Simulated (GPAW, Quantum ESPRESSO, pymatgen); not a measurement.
# Which functional reproduces the cell of HfV2?

A determination of HfV2 (Journal of the Less-Common Metals 15 13 1968; from the Crystallography Open Database) has the symmetry Fd-3m by its coordinates and, in the standard setting, a = 7.3980 Å; the temperature isn't stated. Of 2 other database entries left by a screen for date, conditions and known doubts (one for each paper, copies merged, outliers from papers on other subjects dropped), 2 agree within 0.3 % on the edges; their volumes differ by -0.5 to +0.6 %. The runs start from another database entry of the same phase, one of these (a = 7.3870 Å). The calculations give a static lattice, without the thermal and zero-point expansion that the measured cell holds, so a cell somewhat smaller than measured can be the better one. How near does each level of theory come, and at what cost?

Calculated with Quantum ESPRESSO 7.5; plane-wave DFT, scalar-relativistic, without spin-orbit coupling; levels PBEsol, LDA, vdW-DF-cx, rVV10 and PBEsol-D3(BJ), program as each step says.

### Step 1. The starting structure

Symmetry: Fd-3m, No. 227, cubic system. Conventional cell: a = 7.387 Å, b = 7.387 Å, c = 7.387 Å, α = 90.00°, β = 90.00°, γ = 90.00°. Nearest to Hf lie 12 V at 3.06 Å and 4 Hf at 3.20 Å. Nearest to V lie 6 V at 2.61 Å and 6 Hf at 3.06 Å. Farther neighbours are not listed.

### Step 2. PBEsol, the base run (Quantum ESPRESSO, GBRV 1.5 ultrasoft)

PBEsol is the base level; it sets the cell against which the other runs are read. The cutoff is 544 eV.

pw.in

```
&control
  calculation = 'vc-relax'
  pseudo_dir = './'
  outdir = './tmp'
  disk_io = 'none'
  tstress = .true.
  tprnfor = .true.
  forc_conv_thr = 3.89e-04
  etot_conv_thr = 1.0e-4
  nstep = 60
/
&system
  ibrav = 0
  nat = 6
  ntyp = 2
  ecutwfc = 40
  ecutrho = 240
  occupations = 'smearing'
  smearing = 'fd'
  degauss = 0.00367
  nspin = 2
  starting_magnetization(2) = 0.40
/
&electrons
  conv_thr = 3.0e-08
  mixing_beta = 0.4
  electron_maxstep = 120
/
&ions
/
&cell
  press_conv_thr = 0.15
/
ATOMIC_SPECIES
  Hf 178.490 hf_pbesol_v1.uspp.F.UPF
  V 50.941 v_pbesol_v1.4.uspp.F.UPF
CELL_PARAMETERS angstrom
  0.00000000 3.69350000 3.69350000
  3.69350000 0.00000000 3.69350000
  3.69350000 3.69350000 0.00000000
ATOMIC_POSITIONS crystal
  Hf 0.00000000 0.00000000 0.00000000
  Hf 0.25000000 0.25000000 0.25000000
  V 0.62500000 0.62500000 0.62500000
  V 0.12500000 0.62500000 0.62500000
  V 0.62500000 0.62500000 0.12500000
  V 0.62500000 0.12500000 0.62500000
K_POINTS automatic
  8 8 8 0 0 0
```

On the command line:

```sh
OMP_NUM_THREADS=1 mpirun -n 8 pw.x -nk 8 -in pw.in > pw.x.log
```

The program printed:

```text
Program PWSCF v.7.5 starts

     This program is part of the open-source Quantum ESPRESSO suite
     for quantum simulation of materials; please cite
         "P. Giannozzi et al., J. Phys.:Condens. Matter 21 395502 (2009);
         "P. Giannozzi et al., J. Phys.:Condens. Matter 29 465901 (2017);
         "P. Giannozzi et al., J. Chem. Phys. 152 154105 (2020);
          URL
     in publications or presentations arising from this work. More details at

     Parallel version (MPI & OpenMP), running on       8 processor cores
     Number of MPI processes:                 8
     Threads/MPI process:                     1

     MPI processes distributed on     1 nodes
     196867 MiB available memory on the printing compute node when the environment starts

     Current dimensions of program PWSCF are:
     Max number of different atomic species (ntypx) = 10
     Max number of k-points (npk) =  40000
     Max angular momentum in pseudopotentials (lmaxx) =  4
     Message from routine setup:
     using ibrav=0 with symmetry is DISCOURAGED, use correct ibrav instead

     K-points division:     npool     =       8
     Subspace diagonalization in iterative solution of the eigenvalue problem:
     a serial algorithm will be used

     G-vector sticks info
     --------------------
     sticks:   dense  smooth     PW     G-vecs:    dense   smooth      PW
     Sum        1627    1069    313                42735    23289    3719

     Using Slab Decomposition

     bravais-lattice index     =            0
     lattice parameter (alat)  =       9.8708  a.u.
     unit-cell volume          =     680.0501 (a.u.)^3
     number of atoms/cell      =            6
     number of atomic types    =            2
     number of electrons       =        76.00
     number of Kohn-Sham states=           46
     kinetic-energy cutoff     =      40.0000  Ry
     charge density cutoff     =     240.0000  Ry
     scf convergence threshold =      3.0E-08
     mixing beta               =       0.4000
     number of iterations used =            8  plain     mixing
     energy convergence thresh.=      1.0E-04
     force convergence thresh. =      3.9E-04
     press convergence thresh. =      1.5E-01
     Exchange-correlation= SLA  PW   PSX  PSC
                           (   1   4  10   8   0   0   0)
     nstep                     =           60

     celldm(1)=   9.870791  celldm(2)=   0.000000  celldm(3)=   0.000000
     celldm(4)=   0.000000  celldm(5)=   0.000000  celldm(6)=   0.000000

     crystal axes: (cart. coord. in units of alat)
               a(1) = (   0.000000   0.707107   0.707107 )
               a(2) = (   0.707107   0.000000   0.707107 )
               a(3) = (   0.707107   0.707107   0.000000 )

     reciprocal axes: (cart. coord. in units 2 pi/alat)
               b(1) = ( -0.707107  0.707107  0.707107 )
               b(2) = (  0.707107 -0.707107  0.707107 )
               b(3) = (  0.707107  0.707107 -0.707107 )

     PseudoPot. # 1 for Hf read from file:
     ./hf_pbesol_v1.uspp.F.UPF
     Pseudo is Ultrasoft + core correction, Zval = 12.0
     Generated by new atomic code, or converted to UPF format
     Using radial grid of  921 points,  8 beta functions with:
                l(1) =   0
                l(2) =   0
                l(3) =   0
                l(4) =   1
                l(5) =   1
                l(6) =   2
                l(7) =   2
                l(8) =   3
     Q(r) pseudized with  6 coefficients,  rinner =    1.200   1.200   1.200
                                                       1.200   1.200   1.200
                                                       1.200

     PseudoPot. # 2 for V  read from file:
     ./v_pbesol_v1.4.uspp.F.UPF
     Pseudo is Ultrasoft + core correction, Zval = 13.0
     Generated by new atomic code, or converted to UPF format
     Using radial grid of  853 points,  6 beta functions with:
                l(1) =   0
                l(2) =   0
[...]
Q(r) pseudized with  8 coefficients,  rinner =    1.100   1.100   1.100
                                                       1.100   1.100

     atomic species   valence    mass     pseudopotential
     Hf               12.00   178.49000     Hf( 1.00)
     V                13.00    50.94100     V ( 1.00)

     Starting magnetic structure
     atomic species   magnetization
     Hf              0.000
     V               0.400

     48 Sym. Ops., with inversion, found (24 have fractional translation)

   Cartesian axes

     site n.     atom                  positions (alat units)
         1        Hf     tau(   1) = (   0.0000000   0.0000000   0.0000000  )
         2        Hf     tau(   2) = (   0.3535534   0.3535534   0.3535534  )
         3        V      tau(   3) = (   0.8838835   0.8838835   0.8838835  )
         4        V      tau(   4) = (   0.8838835   0.5303301   0.5303301  )
         5        V      tau(   5) = (   0.5303301   0.5303301   0.8838835  )
         6        V      tau(   6) = (   0.5303301   0.8838835   0.5303301  )

     number of k points=    29  Fermi-Dirac smearing, width (Ry)=  0.0037
     [... k-point list left out ...]

     Dense  grid:    42735 G-vectors     FFT dimensions: (  60,  60,  60)

[...]
Hf              0.000
     V               0.000

     48 Sym. Ops., with inversion, found (24 have fractional translation)

   Cartesian axes

     site n.     atom                  positions (alat units)
         1        Hf     tau(   1) = (   0.0000000   0.0000000   0.0000000  )
         2        Hf     tau(   2) = (   0.3454376   0.3454376   0.3454376  )
         3        V      tau(   3) = (   0.8635939   0.8635939   0.8635939  )
         4        V      tau(   4) = (   0.8635939   0.5181563   0.5181563  )
         5        V      tau(   5) = (   0.5181563   0.5181563   0.8635939  )
         6        V      tau(   6) = (   0.5181563   0.8635939   0.5181563  )

     number of k points=    29  Fermi-Dirac smearing, width (Ry)=  0.0037
     [... k-point list left out ...]

     Dense  grid:    39693 G-vectors     FFT dimensions: (  48,  48,  48)

     Smooth grid:    21595 G-vectors     FFT dimensions: (  40,  40,  40)

     Estimated max dynamical RAM per process >     107.65 MB

     Estimated total dynamical RAM >     725.51 MB

     Check: negative core charge=   -0.000014
     Generating pointlists ...

     Initial potential from superposition of free atoms

     starting charge      71.9954, renormalised to      76.0000

[...]
Starting wfcs are   66 randomized atomic wfcs

[...]
per-process dynamical memory:    80.6 Mb

     Self-consistent Calculation

[...]
c_bands:  1 eigenvalues not converged
     c_bands:  1 eigenvalues not converged
     c_bands:  1 eigenvalues not converged
     c_bands:  1 eigenvalues not converged
[...]
total energy              =    -896.98601907 Ry
[...]
iteration # 20     ecut=    40.00 Ry     beta= 0.40
     Davidson diagonalization with overlap
     ethr =  5.36E-10,  avg # of iterations =  4.4

[...]
total cpu time spent up to now is      214.9 secs

     total energy              =    -896.98601914 Ry
     estimated scf accuracy    <          5.4E-10 Ry

     total magnetization       =     0.00 Bohr mag/cell
     absolute magnetization    =     0.00 Bohr mag/cell

     iteration # 21     ecut=    40.00 Ry     beta= 0.40
     Davidson diagonalization with overlap
     c_bands:  2 eigenvalues not converged
     ethr =  7.10E-13,  avg # of iterations =  8.4

[...]
total cpu time spent up to now is      218.0 secs

     total energy              =    -896.98601915 Ry
     estimated scf accuracy    <          3.3E-10 Ry

     total magnetization       =     0.00 Bohr mag/cell
     absolute magnetization    =     0.00 Bohr mag/cell

     iteration # 22     ecut=    40.00 Ry     beta= 0.40
     Davidson diagonalization with overlap
     ethr =  4.33E-13,  avg # of iterations =  6.7

     negative rho (up, down):  1.154E-01 1.154E-01

     total cpu time spent up to now is      221.0 secs

     total energy              =    -896.98601915 Ry
     estimated scf accuracy    <       0.00000001 Ry

     total magnetization       =     0.00 Bohr mag/cell
     absolute magnetization    =     0.00 Bohr mag/cell

     iteration # 23     ecut=    40.00 Ry     beta= 0.40
     Davidson diagonalization with overlap
     ethr =  4.33E-13,  avg # of iterations =  3.4

     negative rho (up, down):  1.154E-01 1.154E-01

     total cpu time spent up to now is      223.1 secs

     total energy              =    -896.98601915 Ry
     estimated scf accuracy    <          5.8E-09 Ry

     total magnetization       =     0.00 Bohr mag/cell
     absolute magnetization    =     0.00 Bohr mag/cell

     iteration # 24     ecut=    40.00 Ry     beta= 0.40
     Davidson diagonalization with overlap
     ethr =  4.33E-13,  avg # of iterations =  4.9

     negative rho (up, down):  1.154E-01 1.154E-01

     Magnetic moment per site  (integrated on atomic sphere of radius R)
[...]
atom   2 (R=0.238)  charge= 10.0234  magn= -0.0000
     atom   3 (R=0.203)  charge= 11.2867  magn=  0.0000
     atom   4 (R=0.203)  charge= 11.2867  magn=  0.0000
     atom   5 (R=0.203)  charge= 11.2867  magn=  0.0000
     atom   6 (R=0.203)  charge= 11.2867  magn=  0.0000

     total cpu time spent up to now is      225.7 secs

     End of self-consistent calculation
     [... eigenvalues left out ...]
     the Fermi energy is    16.1040 ev

!    total energy              =    -896.98601915 Ry
     estimated scf accuracy    <          1.6E-10 Ry
     smearing contrib. (-TS)   =      -0.00781805 Ry
     internal energy E=F+TS    =    -896.97820110 Ry

     The total energy is F=E-TS. E is the sum of the following terms:
     one-electron contribution =    -246.34525681 Ry
     hartree contribution      =     158.16705790 Ry
     xc contribution           =    -228.58997875 Ry
     ewald contribution        =    -580.21002344 Ry

     total magnetization       =     0.00 Bohr mag/cell
     absolute magnetization    =     0.00 Bohr mag/cell

     convergence has been achieved in  24 iterations

     negative rho (up, down):  1.154E-01 1.154E-01

     Forces acting on atoms (cartesian axes, Ry/au):

[...]
atom    2 type  1   force =     0.00000000   -0.00000000    0.00000000
     atom    3 type  2   force =     0.00000000   -0.00000000    0.00000000
     atom    4 type  2   force =    -0.00000000   -0.00000000   -0.00000000
     atom    5 type  2   force =    -0.00000000    0.00000000   -0.00000000
     atom    6 type  2   force =    -0.00000000   -0.00000000    0.00000000

     Total force =     0.000000     Total SCF correction =     0.000000

     Computing stress (Cartesian axis) and pressure

     negative rho (up, down):  1.154E-01 1.154E-01
          total   stress  (Ry/bohr**3)                   (kbar)     P=       -0.87
  -0.00000592   0.00000000  -0.00000000           -0.87        0.00       -0.00
   0.00000000  -0.00000592  -0.00000000            0.00       -0.87       -0.00
  -0.00000000   0.00000000  -0.00000592           -0.00        0.00       -0.87

     Message from routine punch:
     Nothing written, as per user request (disk_io='none')

     [... timings left out ...]
=------------------------------------------------------------------------------=
   JOB DONE.
=------------------------------------------------------------------------------=
```

Wall time 3.8 min (8 MPI ranks of Arm Neoverse V2, shared host); peak memory 1.3 GiB.

The steps of the relaxation:

| step | energy less that of the first step (eV) | largest force (eV/Å) | volume (Å³) |
| --- | --- | --- | --- |
| 1 | 0.0000 | 0.0000 | 100.77 |
| 2 | -0.1954 | 0.0000 | 95.94 |
| 3 | -0.2144 | 0.0000 | 93.81 |
| 4 | -0.2146 | 0.0000 | 93.99 |
| 5 | -0.2018 | 0.0000 | 93.99 |

| conventional cell, symmetrised | before | after | change |
| --- | --- | --- | --- |
| a (Å) | 7.387 | 7.217 | -2.3 % |
| b (Å) | 7.387 | 7.217 | -2.3 % |
| c (Å) | 7.387 | 7.217 | -2.3 % |
| volume (Å³/atom) | 16.80 | 15.67 | -6.7 % |

Final coordinates:

```cif
data_structure
_symmetry_space_group_name_H-M 'P 1'
_symmetry_Int_Tables_number 1
_cell_length_a 5.1035
_cell_length_b 5.1035
_cell_length_c 5.1035
_cell_angle_alpha 60.000
_cell_angle_beta 60.000
_cell_angle_gamma 60.000
_cell_volume 93.99
loop_
_atom_site_label
_atom_site_type_symbol
_atom_site_fract_x
_atom_site_fract_y
_atom_site_fract_z
_atom_site_occupancy
Hf1 Hf 0.00000 0.00000 0.00000 1
Hf2 Hf 0.25000 0.25000 0.25000 1
V3 V 0.62500 0.62500 0.62500 1
V4 V 0.12500 0.62500 0.62500 1
V5 V 0.62500 0.62500 0.12500 1
V6 V 0.62500 0.12500 0.62500 1
```

Quantum ESPRESSO ends a cell relaxation with one calculation on a basis chosen anew, whose energy isn't comparable with those of the walk. The program keeps the symmetry of the start, so no distortion to lower symmetry was tested.

Conventional cell: a = 7.2174 Å (-2.44 %); volume 15.665 Å³ an atom; the starting moments died out.

PBEsol: volume error -7.1 %.

### Step 3. LDA

LDA binds too strongly as a rule, so it should give a small cell.

pw.in, as its differences from that of step 2:

```diff
@@ -34,4 +34,4 @@
 ATOMIC_SPECIES
-  Hf 178.490 hf_pbesol_v1.uspp.F.UPF
-  V 50.941 v_pbesol_v1.4.uspp.F.UPF
+  Hf 178.490 hf_lda_v1.uspp.F.UPF
+  V 50.941 v_lda_v1.4.uspp.F.UPF
 CELL_PARAMETERS angstrom
```

The program printed:

```text
[banner, memory and clock lines left out]
Program PWSCF v.7.5 starts

          URL

     Message from routine setup:
     using ibrav=0 with symmetry is DISCOURAGED, use correct ibrav instead

     G-vector sticks info

     bravais-lattice index     =            0
     lattice parameter (alat)  =       9.8708  a.u.
     unit-cell volume          =     680.0501 (a.u.)^3
     number of atoms/cell      =            6
[...]
Computing stress (Cartesian axis) and pressure

     negative rho (up, down):  1.137E-01 1.137E-01
          total   stress  (Ry/bohr**3)                   (kbar)     P=       -1.27
[...]
-0.00000000  -0.00000866  -0.00000000           -0.00       -1.27       -0.00
   0.00000000  -0.00000000  -0.00000866            0.00       -0.00       -1.27

     Message from routine punch:
     Nothing written, as per user request (disk_io='none')

     [... timings left out ...]
[key lines of the parts left out:]
!    total energy              =    -897.47109059 Ry
total magnetization       =     0.00 Bohr mag/cell
the Fermi energy is    16.5824 ev
convergence has been achieved in  22 iterations
```

It took 4.4 min on 8 MPI ranks; peak memory 1.2 GiB.

Conventional cell: a = 7.1356 Å (-3.55 %); volume 15.139 Å³ an atom; the starting moments died out.

LDA: volume error -10.3 %, against -7.1 % for PBEsol; the edges move by 1.13 % at most.

### Step 4. vdW-DF-cx

vdW-DF-cx is a nonlocal functional that holds dispersion in the density itself; it runs on the PBE potentials.

pw.in, as its differences from that of step 3:

```diff
@@ -20,2 +20,3 @@
   degauss = 0.00367
+  input_dft = 'vdw-df-cx'
   nspin = 2
@@ -34,4 +35,4 @@
 ATOMIC_SPECIES
-  Hf 178.490 hf_lda_v1.uspp.F.UPF
-  V 50.941 v_lda_v1.4.uspp.F.UPF
+  Hf 178.490 hf_pbe_v1.uspp.F.UPF
+  V 50.941 v_pbe_v1.4.uspp.F.UPF
 CELL_PARAMETERS angstrom
```

The program printed:

```text
[banner, memory and clock lines left out]
Program PWSCF v.7.5 starts

          URL

     IMPORTANT: XC functional enforced from input :
     Exchange-correlation= VDW-DF-CX
                           (   1   4  27   0   1   0   0)
     Any further DFT definition will be discarded
     Please, verify this is what you really want

     Message from routine setup:
[...]
[... timings left out ...]
Note: The following floating-point exceptions are signalling: IEEE_UNDERFLOW_FLAG
Note: The following floating-point exceptions are signalling: IEEE_UNDERFLOW_FLAG
Note: The following floating-point exceptions are signalling: IEEE_UNDERFLOW_FLAG
[...]
Note: The following floating-point exceptions are signalling: IEEE_UNDERFLOW_FLAG
Note: The following floating-point exceptions are signalling: IEEE_UNDERFLOW_FLAG
[key lines of the parts left out:]
!    total energy              =    -895.78524654 Ry
total magnetization       =    -0.00 Bohr mag/cell
the Fermi energy is    16.1421 ev
convergence has been achieved in  22 iterations
```

Wall time 4.4 min (8 MPI ranks); peak memory 2.3 GiB; 35 min of CPU time.

Conventional cell: a = 7.2140 Å (-2.49 %); volume 15.643 Å³ an atom; the starting moments died out.

vdW-DF-cx: volume error -7.3 %, against -7.1 % for PBEsol; the edges move by 0.05 % at most.

(Part 1 of 2 ends here.)

[Logs are printed without paths, hosts, clocks, repeated set-up lines and the standing remarks that a program may print on its own settings, such as how far it seeks lower states.]

[Hosts, paths, dates, database ids (printed as entryN), source tags and the programs' standing remarks are cut or masked in the printed files.]

[Quantum ESPRESSO's closing line is left out.]
